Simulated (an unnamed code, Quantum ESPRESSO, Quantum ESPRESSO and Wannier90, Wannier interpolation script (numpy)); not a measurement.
## Spin Hall response of InRh

How well does InRh turn a charge current into a spin current?

Method: PBE, plane waves, spinors with spin–orbit coupling; Wannier interpolation, in Quantum ESPRESSO and Wannier90.

## Step 1: The starting structure

The structure is cubic, space group Pm-3m (No. 221). The conventional cell has a = 3.196 Å, b = 3.196 Å, c = 3.196 Å, α = 90.00°, β = 90.00°, γ = 90.00°. In has 8 Rh at 2.77 Å nearest. Nearest to Rh lie 8 In at 2.77 Å. Farther neighbours are not listed.

The cell is taken from the Crystallography Open Database. 

## Step 2: Self-consistent run

Without spin–orbit coupling the spin Hall conductivity of a non-magnetic crystal vanishes, so the run uses two-component states. It also sets the energy scale for the windows of the Wannier step.

scf.in

```
&control
  calculation = 'scf', prefix = 'w', outdir = './tmp', pseudo_dir = './pseudo'
/
&system
  ibrav = 0, nat = 2, ntyp = 2
  ecutwfc = 75
  occupations = 'smearing', smearing = 'fd', degauss = 0.003675
  nbnd = 47
  noncolin = .true., lspinorb = .true.
/
&electrons
  conv_thr = 1e-09, mixing_beta = 0.7, mixing_mode = 'plain', electron_maxstep = 100
/
CELL_PARAMETERS angstrom
 3.19600000 0.00000000 0.00000000
 0.00000000 3.19600000 0.00000000
 0.00000000 0.00000000 3.19600000
ATOMIC_SPECIES
 In 1.0 In.upf
 Rh 1.0 Rh.upf
ATOMIC_POSITIONS crystal
 In 0.50000000 0.50000000 0.50000000
 Rh 0.00000000 0.00000000 0.00000000
K_POINTS automatic
 9 9 9 0 0 0
```

The run is started by

```console
OMP_NUM_THREADS=1 mpirun -n 4 pw.x -nk 4 -in scf.in > scf.out
```

The log of the run:

```text
[excerpt: banner, timings and solver notes left out]
Program PWSCF v.7.5 starts
     bravais-lattice index     =            0
     lattice parameter (alat)  =       6.0396  a.u.
     unit-cell volume          =     220.3012 (a.u.)^3
     number of atoms/cell      =            2
     number of atomic types    =            2
     number of electrons       =        30.00
     number of Kohn-Sham states=           47
     kinetic-energy cutoff     =      75.0000  Ry
     charge density cutoff     =     300.0000  Ry
     scf convergence threshold =      1.0E-09
     mixing beta               =       0.7000
     number of iterations used =            8  plain     mixing
     Exchange-correlation= PBE
                           (   1   4   3   4   0   0   0)
     Non magnetic calculation with spin-orbit
     celldm(1)=   6.039565  celldm(2)=   0.000000  celldm(3)=   0.000000
     celldm(4)=   0.000000  celldm(5)=   0.000000  celldm(6)=   0.000000
     crystal axes: (cart. coord. in units of alat)
               a(1) = (   1.000000   0.000000   0.000000 )
               a(2) = (   0.000000   1.000000   0.000000 )
               a(3) = (   0.000000   0.000000   1.000000 )
     reciprocal axes: (cart. coord. in units 2 pi/alat)
               b(1) = (  1.000000  0.000000  0.000000 )
               b(2) = (  0.000000  1.000000  0.000000 )
               b(3) = (  0.000000  0.000000  1.000000 )
     PseudoPot. # 1 for In read from file:
     ./pseudo/In.upf
     Pseudo is Norm-conserving + core correction, Zval = 13.0
     Generated using ONCVPSP code by D. R. Hamann
     PseudoPot. # 2 for Rh read from file:
     ./pseudo/Rh.upf
     Pseudo is Norm-conserving + core correction, Zval = 17.0
     Generated using ONCVPSP code by D. R. Hamann
     atomic species   valence    mass     pseudopotential
     In               13.00     1.00000     In( 1.00)
     Rh               17.00     1.00000     Rh( 1.00)
     48 Sym. Ops., with inversion, found
   Cartesian axes
     site n.     atom                  positions (alat units)
         1        In     tau(   1) = (   0.5000000   0.5000000   0.5000000  )
         2        Rh     tau(   2) = (   0.0000000   0.0000000   0.0000000  )
     number of k points=    35  Fermi-Dirac smearing, width (Ry)=  0.0037
                       cart. coord. in units 2pi/alat
        k(    1) = (   0.0000000   0.0000000   0.0000000), wk =   0.0013717
        k(    2) = (   0.0000000   0.0000000   0.1111111), wk =   0.0082305
[... cut ...]
    27.5297  27.5297  32.1148  32.1148  38.2667  38.2675  38.3939
          k = 0.3333 0.3333 0.4444 (  2404 PWs)   bands (ev):
   -59.5708 -59.5708 -30.2289 -30.2289 -26.3521 -26.3521 -26.3406 -26.3406
     3.3436   3.3436   3.3685   3.3685   4.0660   4.0660   4.3225   4.3225
     4.3998   4.3998  12.8316  12.8316  14.3126  14.3126  14.4063  14.4063
    17.0462  17.0462  17.4164  17.4164  18.8732  18.8732  20.2462  20.2462
    21.4167  21.4167  23.7749  23.7749  25.3628  25.3628  25.5581  25.5581
    27.9941  27.9941  30.4884  30.4884  39.1149  39.1149  40.0852
          k = 0.3333 0.4444 0.4444 (  2412 PWs)   bands (ev):
   -59.5700 -59.5700 -30.2321 -30.2321 -26.3566 -26.3566 -26.3450 -26.3450
     3.3452   3.3452   3.3609   3.3609   4.0444   4.0444   4.3598   4.3598
     4.4489   4.4489  13.1820  13.1820  14.1404  14.1404  14.1784  14.1784
    17.2723  17.2723  17.9194  17.9194  19.6834  19.6834  20.3799  20.3799
    21.0056  21.0056  23.0742  23.0742  24.6806  24.6806  26.3038  26.3038
    26.6678  26.6678  28.6741  28.6741  40.6380  40.6380  41.2110
          k = 0.4444 0.4444 0.4444 (  2410 PWs)   bands (ev):
   -59.5692 -59.5692 -30.2352 -30.2352 -26.3552 -26.3552 -26.3551 -26.3551
     3.3517   3.3517   3.3580   3.3580   4.0283   4.0283   4.4508   4.4508
     4.4529   4.4529  13.5782  13.5782  13.8786  13.8786  13.9150  13.9150
    17.9439  17.9439  17.9688  17.9688  19.2543  19.2543  21.3260  21.3260
    22.5313  22.5313  22.7152  22.7152  24.7189  24.7189  24.9428  24.9428
    25.0598  25.0598  26.8034  26.8034  43.1788  43.1823  43.2461
     the Fermi energy is    18.6366 ev
!    total energy              =    -367.46004526 Ry
     estimated scf accuracy    <          3.4E-12 Ry
     smearing contrib. (-TS)   =      -0.00085291 Ry
     internal energy E=F+TS    =    -367.45919236 Ry
     The total energy is F=E-TS. E is the sum of the following terms:
     one-electron contribution =     -81.12269755 Ry
     hartree contribution      =      65.67127202 Ry
     xc contribution           =     -78.15724480 Ry
     ewald contribution        =    -273.85052203 Ry
     convergence has been achieved in   9 iterations
     XML data file, charge density, pseudopotentials, collected wavefunctions
     Called by init_run:
     Called by electrons:
     Called by c_bands:
     Called by *egterg:
     Called by h_psi:
                                        0.00s GPU  (     392 calls)
     General routines
     Parallel routines
=------------------------------------------------------------------------------=
   JOB DONE.
=------------------------------------------------------------------------------=
=------------------------------------------------------------------------------=
   JOB DONE.
=------------------------------------------------------------------------------=
```

Run time: 23 s. Hardware: 4 MPI ranks of Intel Xeon Platinum 8375C at 2.90GHz (Ice Lake), shared host.

Read from the output:

```
Fermi energy : 18.64 eV
```

The run, held to time reversal, converged; its Fermi energy lies at 18.64 eV on this program's zero.

## Step 3: Reference path

A path that lies mostly off the mesh serves as the test of the interpolation.

bands.in

```
&control
  calculation = 'bands', prefix = 'w', outdir = './tmp', pseudo_dir = './pseudo', verbosity = 'low'
/
&system
  ibrav = 0, nat = 2, ntyp = 2
  ecutwfc = 75
  occupations = 'smearing', smearing = 'fd', degauss = 0.003675
  nbnd = 47
  noncolin = .true., lspinorb = .true.
/
&electrons
  conv_thr = 1e-09, mixing_beta = 0.7, mixing_mode = 'plain', electron_maxstep = 100, diago_full_acc = .true.
/
CELL_PARAMETERS angstrom
 3.19600000 0.00000000 0.00000000
 0.00000000 3.19600000 0.00000000
 0.00000000 0.00000000 3.19600000
ATOMIC_SPECIES
 In 1.0 In.upf
 Rh 1.0 Rh.upf
ATOMIC_POSITIONS crystal
 In 0.50000000 0.50000000 0.50000000
 Rh 0.00000000 0.00000000 0.00000000
K_POINTS crystal_b
6
 0.00000000 0.00000000 0.00000000 10
 0.00000000 0.50000000 0.00000000 10
 0.50000000 0.50000000 0.00000000 10
 0.00000000 0.00000000 0.00000000 10
 0.50000000 0.50000000 0.50000000 10
 0.00000000 0.50000000 0.00000000 10
```

The run is started by

```console
OMP_NUM_THREADS=1 mpirun -n 4 pw.x -nk 4 -in bands.in > bands.out
```

The log of the run:

```text
[excerpt: banner, timings and solver notes left out]
[banner, memory and clock lines left out]
     bravais-lattice index     =            0
     lattice parameter (alat)  =       6.0396  a.u.
     unit-cell volume          =     220.3012 (a.u.)^3
     number of atoms/cell      =            2
     number of atomic types    =            2
     number of electrons       =        30.00
     number of Kohn-Sham states=           47
     kinetic-energy cutoff     =      75.0000  Ry
     charge density cutoff     =     300.0000  Ry
     Exchange-correlation= PBE
[...]
k = 0.0000 0.5000 0.0000 (  2416 PWs)   bands (ev):
   -59.5761 -59.5761 -30.2088 -30.2088 -26.3450 -26.3450 -26.2911 -26.2911
     3.2870   3.2870   3.4111   3.4111   4.1238   4.1238   4.2622   4.2622
     4.3213   4.3213  11.9377  11.9377  12.4051  12.4051  15.1712  15.1712
    15.8565  15.8565  16.0550  16.0550  17.2648  17.2648  18.6460  18.6460
    28.7473  28.7473  29.0142  29.0142  29.6727  29.6727  29.9793  29.9793
    30.3656  30.3656  30.4040  30.4040  31.4356  31.4356  34.0928
     XML data file, pseudopotentials, collected wavefunctions
                                        0.00s GPU  (     691 calls)
                                        0.00s GPU  (     691 calls)
```

It took 32 s on 4 MPI ranks.

## Step 4: States on the Wannier mesh

This interface needs every point of a uniform mesh, without symmetry, and many empty states for the outer window.

nscf.in

```
&control
  calculation = 'nscf', prefix = 'w', outdir = './tmp', pseudo_dir = './pseudo', verbosity = 'low'
/
&system
  ibrav = 0, nat = 2, ntyp = 2
  ecutwfc = 75
  occupations = 'smearing', smearing = 'fd', degauss = 0.003675
  nbnd = 72
  noncolin = .true., lspinorb = .true.
  nosym = .true., noinv = .true.
/
&electrons
  conv_thr = 1e-09, mixing_beta = 0.7, mixing_mode = 'plain', electron_maxstep = 100, diago_full_acc = .true.
/
CELL_PARAMETERS angstrom
 3.19600000 0.00000000 0.00000000
 0.00000000 3.19600000 0.00000000
 0.00000000 0.00000000 3.19600000
ATOMIC_SPECIES
 In 1.0 In.upf
 Rh 1.0 Rh.upf
ATOMIC_POSITIONS crystal
 In 0.50000000 0.50000000 0.50000000
 Rh 0.00000000 0.00000000 0.00000000
K_POINTS crystal
64
 0.0000000000 0.0000000000 0.0000000000 0.01562500
 0.0000000000 0.0000000000 0.2500000000 0.01562500
 0.0000000000 0.0000000000 0.5000000000 0.01562500
 ... (the rest of the uniform mesh)
```

The run is started by

```console
OMP_NUM_THREADS=1 mpirun -n 4 pw.x -nk 4 -in nscf.in > nscf.out
```

The log of the run:

```text
[excerpt: banner, timings and solver notes left out]
[banner, memory and clock lines left out]
     bravais-lattice index     =            0
     lattice parameter (alat)  =       6.0396  a.u.
     unit-cell volume          =     220.3012 (a.u.)^3
     number of atoms/cell      =            2
     number of atomic types    =            2
     number of electrons       =        30.00
     number of Kohn-Sham states=           72
     kinetic-energy cutoff     =      75.0000  Ry
     charge density cutoff     =     300.0000  Ry
     Exchange-correlation= PBE
[...]
The potential is recalculated from file :
     ./tmp/w.save/charge-density
     Starting wfcs are   38 randomized atomic wfcs +   34 random wfcs
     Band Structure Calculation
MPI_ABORT was invoked on rank 3 in communicator MPI_COMM_WORLD
  Errorcode: 212
NOTE: invoking MPI_ABORT causes Open MPI to kill all MPI processes.
You may or may not see output from other processes, depending on
exactly when Open MPI kills them.
"abort". This may have caused other processes in the application to be
terminated by signals sent by prterun (as reported here).
"abort". This may have caused other processes in the application to be
terminated by signals sent by prterun (as reported here).
```

Elapsed: 4.8 s, on 4 MPI ranks.

The run ended with an error.

## Step 5: Results

| Quantity | Value |
| --- | --- |
| Hall conductivities | none obtained |

In words: No Hall value is taken from this chain: it ended before the sums over the zone.

[Logs and program files are shortened in this print: banners, set-up blocks, solver, clock and traceback lines can be left out without a mark of their own.]

[Logs are printed without paths, hosts, clocks, repeated set-up lines and the standing remarks that a program may print on its own settings, such as how far it seeks lower states.]

[Hosts, paths, dates, database ids (printed as entryN), source tags and the programs' standing remarks are cut or masked in the printed files.]

[Where a cell is said to come from a database of computed structures, the database is the Materials Project.]

[Lattice constants of own cells that a recipe calls measured were typed without a cited source.]
